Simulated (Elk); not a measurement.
# LiBr (Fm-3m): refractive index against wavelength

The refractive index of LiBr (Fm-3m) below the direct gap (4.94 eV on the mesh) is read from one computed spectrum, n = √(Re ε).

Symmetry: Fm-3m, No. 225, cubic system. Conventional cell: a = 5.501 Å, b = 5.501 Å, c = 5.501 Å, α = 90.00°, β = 90.00°, γ = 90.00°. Br on site b is surrounded by 6 Li at 2.75 Å. Li on site a is surrounded by 6 Br at 2.75 Å.

Method: Elk 11.2.3 (patched build), PBE, independent particles, k-mesh 11×11×11, Lorentzian half width 0.15 eV.

Launch of the response step: `OMP_NUM_THREADS=4 elk`. The run took 10 s, its band step included, on 4 threads of Arm Neoverse V2, with other jobs on the host.

| wavelength (nm) | photon energy E (eV) | n |
| --- | --- | --- |
| 850 | 1.459 | 1.9536 |
| 700 | 1.771 | 1.9651 |
| 633 | 1.959 | 1.9733 |
| 532 | 2.331 | 1.9928 |
| 450 | 2.755 | 2.0210 |
| 405 | 3.061 | 2.0461 |
| 365 | 3.397 | ? |

In the single-oscillator model n² − 1 = E₀E_d/(E₀² − E²), so 1/(n² − 1) = E₀/E_d − E²/(E₀E_d) is linear in E².

Working, on the rows shown:

| x = E² (eV²) | y = 1/(n² − 1) |
| --- | --- |
| 2.12762 | 0.355044 |
| 3.13716 | 0.349453 |
| 3.83641 | 0.345553 |
| 5.43137 | 0.336558 |
| 7.59115 | 0.324208 |
| 9.37179 | 0.313821 |

Means: x̄ = 5.2493, ȳ = 0.33744. Σ(x − x̄)(y − ȳ) = -0.2203, Σ(x − x̄)² = 38.71. Slope = -0.2203 / 38.71 = -0.00569; intercept = ȳ − slope · x̄ = 0.36731. Turned back into n, the line misses the rows shown by at most 0.00039.

Task: What does the fit predict for the withheld row, and how well does it do?

Result: At x = 11.538 the line gives y = 0.30165, that is 2.0773. The run gave 2.0793, so the extrapolation is off by 0.002, 1.6 % of the range in the table.

Refitted with all rows, the slope is -0.005747 and the intercept 0.36755. These give E₀ = √(intercept/−slope) = 8.00 eV and E_d = E₀/intercept = 21.8 eV; E₀ is 1.6 times the direct gap. The electronic limit at long wavelengths, without lattice vibrations, is n = √(1 + 1/intercept) = 1.929. Excitons are left out and so are local fields; PBE gaps are as a rule too small. The values come from a sum over the points of one k-mesh and carry its error, which grows as the direct gap shrinks. Spin-orbit coupling is left out.
